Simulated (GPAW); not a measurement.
Dielectric function and optical constants of GaP. Symmetry: F-43m, No. 216, cubic system. The conventional cell has a = 5.451 Å, b = 5.451 Å, c = 5.451 Å, α = 90.00°, β = 90.00°, γ = 90.00°. Nearest to Ga lie 4 P at 2.36 Å. Nearest to P lie 4 Ga at 2.36 Å. Farther neighbours are not listed. The calculation used DFT, PBE, plane-wave PAW (GPAW data sets), scalar-relativistic, RPA, optical limit (and 2 further levels or steps) in GPAW 26.7.0, with response mesh 11×11×11, line width 0.15 eV, local field cutoff 50 eV, cutoff 500 eV, RPA kernel in one of its runs. The electronic dielectric constant ε∞, mean over x, y and z (by symmetry where fewer were run) (RPA) is 9.72. The main peak of Im epsilon, first axis is 4.47 eV. It took 3 runs, 20 s in all on 1 thread of Intel Xeon Platinum 8375C at 2.90GHz (Ice Lake), shared host (the runs of this entry). At this level (PBE, RPA) GaP has ε∞ = 9.72 and n = 3.18 at 1550 nm, and Im ε peaks at 4.5 eV. On the mesh the gap is 1.63 eV and the least direct gap 1.89 eV, so on this mesh the band edges lie at different points. Excitons and phonon-assisted transitions are missing; PBE gaps are as a rule too small, which pulls the onset down and ε∞ up. Distinct maxima of Im ε, read by a parabola through the highest points, lie at 2.87 eV (11), 4.47 eV (26) and 5.32 eV (17).

[Hosts, paths, dates, database ids (printed as entryN), source tags and the programs' standing remarks are cut or masked in the printed files.]
